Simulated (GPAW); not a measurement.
# Dielectric function and optical constants of MnO2 (Pyrolusite), part 2 of 2

Aim: the dielectric function of MnO2 (Pyrolusite), and the optical constants that follow from it.

GPAW 26.7.0; DFT, PBE, plane-wave PAW (GPAW data sets), scalar-relativistic, RPA, optical limit.

So far. Step 2 (Ground state): There are states at the Fermi level within the smearing, so the occupations stay smeared and the carriers get a Drude term.

## 4. Dielectric function, RPA

Local fields let the induced charge screen the field inside the cell, which as a rule lowers ε, most along directions where the density is uneven.

This step: DFT, PBE, plane-wave PAW (GPAW data sets), scalar-relativistic, RPA, optical limit (GPAW 26.7.0).

df.py reads:

```python
from gpaw.response.df import DielectricFunction

df = DielectricFunction('full.gpw', frequencies={'type': 'nonlinear', 'domega0': 0.03, 'omega2': 8},
                        ecut=50,
                        eta=0.2,
                        nbands=48,
                        rate=0.05,
                        txt='df.txt')
for direction in ['x', 'z']:
    df.get_dielectric_function(xc='RPA', direction=direction, filename=f'df_{direction}.csv')
```

Run with:

```bash
> OMP_NUM_THREADS=1 python df.py
```

Log:

```text
Using integrator: PointIntegrator
NonLinearFrequencyDescriptor(from 0.000 to 107.836 eV, 547 points)
Nonperiodic BCs:  [False False False]
Using integrator: PointIntegrator
NonLinearFrequencyDescriptor(from 0.000 to 107.836 eV, 547 points)
Nonperiodic BCs:  [False False False]
Using integrator: PointIntegrator

Calculating chi0 body with:
    Ground state adapter containing:
    Number of spins: 2
    Number of kpoints: 768
    Number of irreducible kpoints: 147
    Number of completely occupied states: 23
    Number of partially occupied states: 32

    Linear response parametrization:
    q_c: [0.0, 0.0, 0.0]
    Number of frequency points: 547
    Planewave cutoff: 50.0
    Number of bands: 48
    Number of planewaves: 47
    Broadening (eta): 0.2

Integrating chi0 body.

Symmetries of q_c:
    Direct symmetries (Uq -> q): 8
    Indirect symmetries (TUq -> q): 0
In total 8 allowed symmetries.

147 groups of equivalent kpoints. 80.859375% reduction.

Integral kind: spectral function

Calculating chi0 optical extensions with:
    Ground state adapter containing:
    Number of spins: 2
    Number of kpoints: 768
    Number of irreducible kpoints: 147
    Number of completely occupied states: 23
    Number of partially occupied states: 32

    Linear response parametrization:
    Number of frequency points: 547
    Planewave cutoff: 50.0
    Number of bands: 48
    Number of planewaves: 47
    Broadening (eta): 0.2
Integrating chi0 head and wings.

Symmetries of q_c:
    Direct symmetries (Uq -> q): 8
    Indirect symmetries (TUq -> q): 0
In total 8 allowed symmetries.

147 groups of equivalent kpoints. 80.859375% reduction.

Integral kind: spectral function wings

Calculating drude chi0 with:
    Number of frequency points:547
    Plasma frequency decay rate: 0.05 eV

    Ground state adapter containing:
    Number of spins: 2
    Number of kpoints: 768
    Number of irreducible kpoints: 147
    Number of completely occupied states: 23
    Number of partially occupied states: 32

Symmetries of q_c:
    Direct symmetries (Uq -> q): 8
    Indirect symmetries (TUq -> q): 0
In total 8 allowed symmetries.

147 groups of equivalent kpoints. 80.859375% reduction.

Integral kind: intraband
Plasma frequency:
[[0.43-0.j 0.01-0.j 0.  +0.j]
 [0.01-0.j 0.43-0.j 0.  +0.j]
 [0.  +0.j 0.  +0.j 0.47+0.j]]
```

Run time: 1.8 min. Hardware: 1 thread of Arm Neoverse V1, shared host; peak memory 0.32 GiB.

Some rows of df_x.csv (energy; Re and Im without local fields; Re and Im with them):

```text
0.000000, 83.507913, -0.000000, 83.291608, -0.000000
0.555532, 9.860132, 0.709808, 9.633536, 0.701721
1.143969, 11.591535, 1.993741, 11.326141, 1.958023
1.768324, 11.710914, 6.100920, 11.364272, 5.970286
2.431988, 6.930604, 8.667321, 6.798537, 8.246548
3.138794, 4.949794, 7.542423, 4.955722, 7.351323
3.893091, 3.261527, 6.811463, 3.268991, 6.569995
4.699832, 2.149181, 6.358224, 2.198654, 6.257607
5.564682, 0.128471, 5.709383, 0.166241, 5.599095
6.494155, -0.939036, 4.782882, -0.851107, 4.611157
7.495775, -1.237066, 2.281184, -1.044625, 2.417204
8.578281, -0.196443, 1.151764, -0.154704, 1.302318
9.751884, 0.489881, 0.834184, 0.463542, 0.943496
11.028587, 1.170759, 0.741273, 0.999059, 0.822691
12.422601, 1.416340, 1.074018, 1.279598, 1.053770
13.950874, 1.630105, 1.346552, 1.482550, 1.261971
15.633783, 1.374083, 1.684196, 1.337375, 1.528974
17.496047, 1.313794, 1.646391, 1.225632, 1.430816
19.567954, 0.760613, 2.277175, 0.995201, 1.836522
```

Sum at mesh points, not converged in k. Table of Im ε by photon energy; read off at these points:

| photon energy (eV) | E ∥ x | E ∥ z |
| --- | --- | --- |
| 0.50 | 0.674 | 0.836 |
| 1.00 | 1.39 | 1.63 |
| 1.50 | 4.19 | 4.40 |
| 2.00 | 7.57 | 7.56 |
| 2.36 | 8.31 | 8.26 |
| 2.50 | 8.11 | 8.80 |
| 3.00 | 7.29 | 8.77 |
| 3.50 | 7.26 | 8.93 |
| 4.00 | 6.61 | 8.75 |
| 4.29 | 6.55 | 9.07 |
| 4.50 | 6.33 | 8.63 |
| 5.00 | 6.61 | 7.42 |
| 5.50 | 5.78 | 6.98 |
| 6.00 | 4.88 | 6.58 |
| 6.50 | 4.59 | 6.42 |
| 7.00 | 3.31 | 5.99 |
| 7.50 | 2.41 | 3.88 |
| 8.00 | 1.65 | 2.50 |
| 8.50 | 1.35 | 1.75 |
| 9.00 | 1.14 | 1.14 |
| 9.50 | 1.02 | 0.918 |
| 10.00 | 0.910 | 0.705 |
| 10.50 | 0.748 | 0.586 |
| 11.00 | 0.825 | 0.542 |
| 11.50 | 0.827 | 0.513 |
| 12.00 | 0.992 | 0.775 |
| 12.50 | 1.04 | 0.777 |
| 13.00 | 1.05 | 0.715 |
| 13.50 | 1.18 | 0.830 |
| 14.00 | 1.30 | 0.978 |
| 14.50 | 1.28 | 1.04 |
| 15.00 | 1.27 | 1.19 |
| 15.50 | 1.48 | 1.36 |
| 16.00 | 1.48 | 1.58 |
| 16.50 | 1.33 | 1.66 |
| 17.00 | 1.40 | 1.96 |
| 17.50 | 1.43 | 1.89 |
| 18.00 | 1.53 | 2.00 |
| 18.50 | 1.57 | 2.07 |
| 19.00 | 1.67 | 1.93 |
| 19.50 | 1.82 | 1.69 |
| 20.00 | 1.83 | 1.69 |
| 20.50 | 1.85 | 1.67 |
| 21.00 | 1.74 | 1.62 |

Values under 1 per cm are given as 1; sum at mesh points, not converged in k. The absorption coefficient by photon energy:

| photon energy (eV) | E ∥ x (1/cm) | E ∥ z (1/cm) |
| --- | --- | --- |
| 0.5 | 5553 | 6447 |
| 1.0 | 21324 | 23573 |
| 1.5 | 91101 | 90938 |
| 2.0 | 2.3e5 | 2.2e5 |
| 2.5 | 3.6e5 | 3.4e5 |
| 3.0 | 4.1e5 | 4.4e5 |
| 3.5 | 5.3e5 | 5.6e5 |
| 4.0 | 5.8e5 | 6.7e5 |
| 4.5 | 6.8e5 | 8.4e5 |
| 5.0 | 8.2e5 | 8.8e5 |
| 5.5 | 9.3e5 | 1.0e6 |
| 6.0 | 9.6e5 | 1.1e6 |
| 6.5 | 1.1e6 | 1.3e6 |
| 7.0 | 1.1e6 | 1.4e6 |
| 7.5 | 1.0e6 | 1.5e6 |
| 8.0 | 8.9e5 | 1.4e6 |
| 8.5 | 7.6e5 | 1.2e6 |
| 9.0 | 6.6e5 | 1.1e6 |
| 9.5 | 5.9e5 | 9.0e5 |
| 10.0 | 5.2e5 | 7.2e5 |
| 10.5 | 4.1e5 | 5.2e5 |
| 11.0 | 4.3e5 | 3.9e5 |
| 11.5 | 4.2e5 | 3.2e5 |
| 12.0 | 4.9e5 | 4.3e5 |
| 12.5 | 5.4e5 | 4.7e5 |
| 13.0 | 5.5e5 | 4.2e5 |
| 13.5 | 6.3e5 | 4.6e5 |
| 14.0 | 7.0e5 | 5.5e5 |
| 14.5 | 7.5e5 | 5.9e5 |
| 15.0 | 7.5e5 | 6.7e5 |
| 15.5 | 8.8e5 | 7.8e5 |
| 16.0 | 9.7e5 | 9.4e5 |
| 16.5 | 9.1e5 | 1.0e6 |
| 17.0 | 9.6e5 | 1.2e6 |
| 17.5 | 1.0e6 | 1.3e6 |
| 18.0 | 1.1e6 | 1.4e6 |
| 18.5 | 1.2e6 | 1.6e6 |
| 19.0 | 1.3e6 | 1.7e6 |
| 19.5 | 1.4e6 | 1.6e6 |
| 20.0 | 1.6e6 | 1.6e6 |
| 20.5 | 1.7e6 | 1.7e6 |
| 21.0 | 1.7e6 | 1.7e6 |

The loss function −Im 1/ε at q → 0 has structure finer than the step of the table below, so its rows give means over 1 eV, whole bins alone (the curve runs from 0.305 to 21.2 eV). Peaks (eV: height): E ∥ x 9.5: 0.897; E ∥ z 10.5: 1.63.

Sum at mesh points, not converged in k. The loss function −Im 1/ε at q → 0 by energy loss; means over each step:

| energy loss (eV) | E ∥ x | E ∥ z |
| --- | --- | --- |
| 1 | 0.0134 | 0.0122 |
| 2 | 0.0493 | 0.0395 |
| 3 | 0.0914 | 0.0694 |
| 4 | 0.125 | 0.0929 |
| 5 | 0.149 | 0.126 |
| 6 | 0.198 | 0.150 |
| 7 | 0.275 | 0.158 |
| 8 | 0.531 | 0.226 |
| 9 | 0.839 | 0.470 |
| 10 | 0.803 | 1.26 |
| 11 | 0.485 | 1.10 |
| 12 | 0.365 | 0.490 |
| 13 | 0.349 | 0.390 |
| 14 | 0.355 | 0.321 |
| 15 | 0.360 | 0.303 |
| 16 | 0.407 | 0.320 |
| 17 | 0.399 | 0.349 |
| 18 | 0.400 | 0.397 |
| 19 | 0.405 | 0.488 |
| 20 | 0.450 | 0.549 |

Sum at mesh points, not converged in k. Table of reflectivity at normal incidence by photon energy; read off at these points:

| photon energy (eV) | E ∥ x (%) | E ∥ z (%) |
| --- | --- | --- |
| 0.50 | 26.0 | 28.5 |
| 1.00 | 28.9 | 31.1 |
| 1.50 | 32.0 | 33.8 |
| 1.91 | 33.7 | 35.0 |
| 2.00 | 33.6 | 34.8 |
| 2.50 | 32.4 | 34.9 |
| 3.00 | 30.4 | 33.9 |
| 3.50 | 30.5 | 34.0 |
| 4.00 | 29.0 | 34.0 |
| 4.50 | 29.0 | 35.6 |
| 5.00 | 31.2 | 33.5 |
| 5.50 | 32.2 | 34.8 |
| 6.00 | 31.0 | 33.4 |
| 6.50 | 34.5 | 38.0 |
| 6.66 | 35.5 | 38.1 |
| 7.00 | 34.4 | 40.5 |
| 7.50 | 34.2 | 48.6 |
| 7.91 | 31.0 | 49.0 |
| 8.00 | 29.7 | 48.7 |
| 8.50 | 21.6 | 48.0 |
| 9.00 | 15.0 | 46.1 |
| 9.50 | 10.7 | 36.4 |
| 10.00 | 7.05 | 27.4 |
| 10.50 | 3.62 | 14.2 |
| 11.00 | 3.47 | 5.36 |
| 11.50 | 3.19 | 2.04 |
| 12.00 | 4.20 | 3.01 |
| 12.50 | 4.51 | 3.23 |
| 13.00 | 4.59 | 2.52 |
| 13.50 | 5.39 | 3.27 |
| 14.00 | 6.12 | 4.16 |
| 14.50 | 6.07 | 4.57 |
| 15.00 | 5.99 | 5.49 |
| 15.50 | 7.31 | 6.51 |
| 16.00 | 7.75 | 7.91 |
| 16.50 | 6.61 | 8.38 |
| 17.00 | 6.95 | 10.5 |
| 17.50 | 7.26 | 10.8 |
| 18.00 | 7.93 | 11.6 |
| 18.50 | 8.25 | 13.4 |
| 19.00 | 9.10 | 14.7 |
| 19.50 | 10.7 | 13.0 |
| 20.00 | 11.7 | 13.1 |
| 20.50 | 13.2 | 14.0 |
| 21.00 | 13.6 | 14.4 |

Sum at mesh points, not converged in k. The Im ε, E ∥ x by photon energy; read off at these points:

| photon energy (eV) | without local fields | with local fields |
| --- | --- | --- |
| 0.50 | 0.681 | 0.674 |
| 1.00 | 1.42 | 1.39 |
| 1.50 | 4.25 | 4.19 |
| 2.00 | 7.78 | 7.57 |
| 2.36 | 8.73 | 8.31 |
| 2.50 | 8.51 | 8.11 |
| 3.00 | 7.52 | 7.29 |
| 3.50 | 7.46 | 7.26 |
| 4.00 | 6.84 | 6.61 |
| 4.50 | 6.46 | 6.33 |
| 5.00 | 6.73 | 6.61 |
| 5.50 | 5.89 | 5.78 |
| 6.00 | 5.04 | 4.88 |
| 6.50 | 4.77 | 4.59 |
| 7.00 | 3.43 | 3.31 |
| 7.50 | 2.27 | 2.41 |
| 8.00 | 1.53 | 1.65 |
| 8.50 | 1.21 | 1.35 |
| 9.00 | 1.02 | 1.14 |
| 9.50 | 0.907 | 1.02 |
| 10.00 | 0.783 | 0.910 |
| 10.50 | 0.640 | 0.748 |
| 11.00 | 0.737 | 0.825 |
| 11.50 | 0.814 | 0.827 |
| 12.00 | 0.999 | 0.992 |
| 12.50 | 1.06 | 1.04 |
| 13.00 | 1.09 | 1.05 |
| 13.50 | 1.24 | 1.18 |
| 14.00 | 1.38 | 1.30 |
| 14.50 | 1.39 | 1.28 |
| 15.00 | 1.46 | 1.27 |
| 15.50 | 1.65 | 1.48 |
| 16.00 | 1.59 | 1.48 |
| 16.50 | 1.45 | 1.33 |
| 17.00 | 1.58 | 1.40 |
| 17.50 | 1.65 | 1.43 |
| 18.00 | 1.79 | 1.53 |
| 18.50 | 1.89 | 1.57 |
| 19.00 | 2.10 | 1.67 |
| 19.50 | 2.27 | 1.82 |
| 19.69 | 2.29 | 1.86 |
| 20.00 | 2.19 | 1.83 |
| 20.50 | 1.99 | 1.85 |
| 21.00 | 1.76 | 1.74 |

From ε follow the optical constants at some laser and lamp lines:

| wavelength (nm) | n x | k x | R (%) x | 1/α x | n z | k z | R (%) z | 1/α z |
| --- | --- | --- | --- | --- | --- | --- | --- | --- |
| 1064 | 3.39 | 0.304 | 29.9 | 278 nm | 3.58 | 0.322 | 32.0 | 263 nm |
| 633 | 3.38 | 1.095 | 33.7 | 46 nm | 3.56 | 1.049 | 34.9 | 48 nm |
| 532 | 3.06 | 1.358 | 33.2 | 31 nm | 3.38 | 1.205 | 34.5 | 35 nm |
| 405 | 2.66 | 1.378 | 30.4 | 23 nm | 2.99 | 1.469 | 33.9 | 22 nm |
| 308 | 2.28 | 1.448 | 29.1 | 17 nm | 2.63 | 1.667 | 34.1 | 15 nm |
| 248 | 2.05 | 1.615 | 31.2 | 12 nm | 2.13 | 1.739 | 33.5 | 11 nm |
| 193 | 1.44 | 1.654 | 33.7 | 9.3 nm | 1.73 | 1.907 | 37.6 | 8.1 nm |

In reflection the computed colour is grey: x = 0.317, y = 0.335, luminous reflectivity 34 %.

## 5. Summary of results

In words: At this level (PBE, RPA) MnO2 is a metal. The mesh is too coarse to trust the carriers' weight, the reflectivity or the colour to better than tens of per cent. In reflection the computed colour is grey: x = 0.317, y = 0.335, luminous reflectivity 34 %. The carriers' damping of 0.05 eV is typed, not computed; it shapes the response at the lowest energies. The magnetic state comes from one start and need not be the lowest. The curves end at 21 eV, about where the summed bands run out. In this version of GPAW the matrix elements of the optical limit are incomplete, which can lower ε − 1 by up to a tenth where first-row anions or d states rule, and shift it by more in d metals. GPAW's carrier term has the form −ωp²/(ω + i·rate)², which damps like twice the rate and fails at low energy, so the curves leave the lowest energies out. The sum runs over mesh points 0.18 Å⁻¹ apart with no interpolation, so peaks are partly noise of the mesh, and the Drude plasma energy, a sum over the Fermi surface, isn't converged. Besides steps told in other documents, this task had 1 step that the program refused or didn't finish; those not told in a step above aren't shown.

[Machine, clock and banner lines and Python warnings are left out of the logs.]

[Logs are printed without paths, hosts, clocks, repeated set-up lines and the standing remarks that a program may print on its own settings, such as how far it seeks lower states.]

[Hosts, paths, dates, database ids (printed as entryN), source tags and the programs' standing remarks are cut or masked in the printed files.]
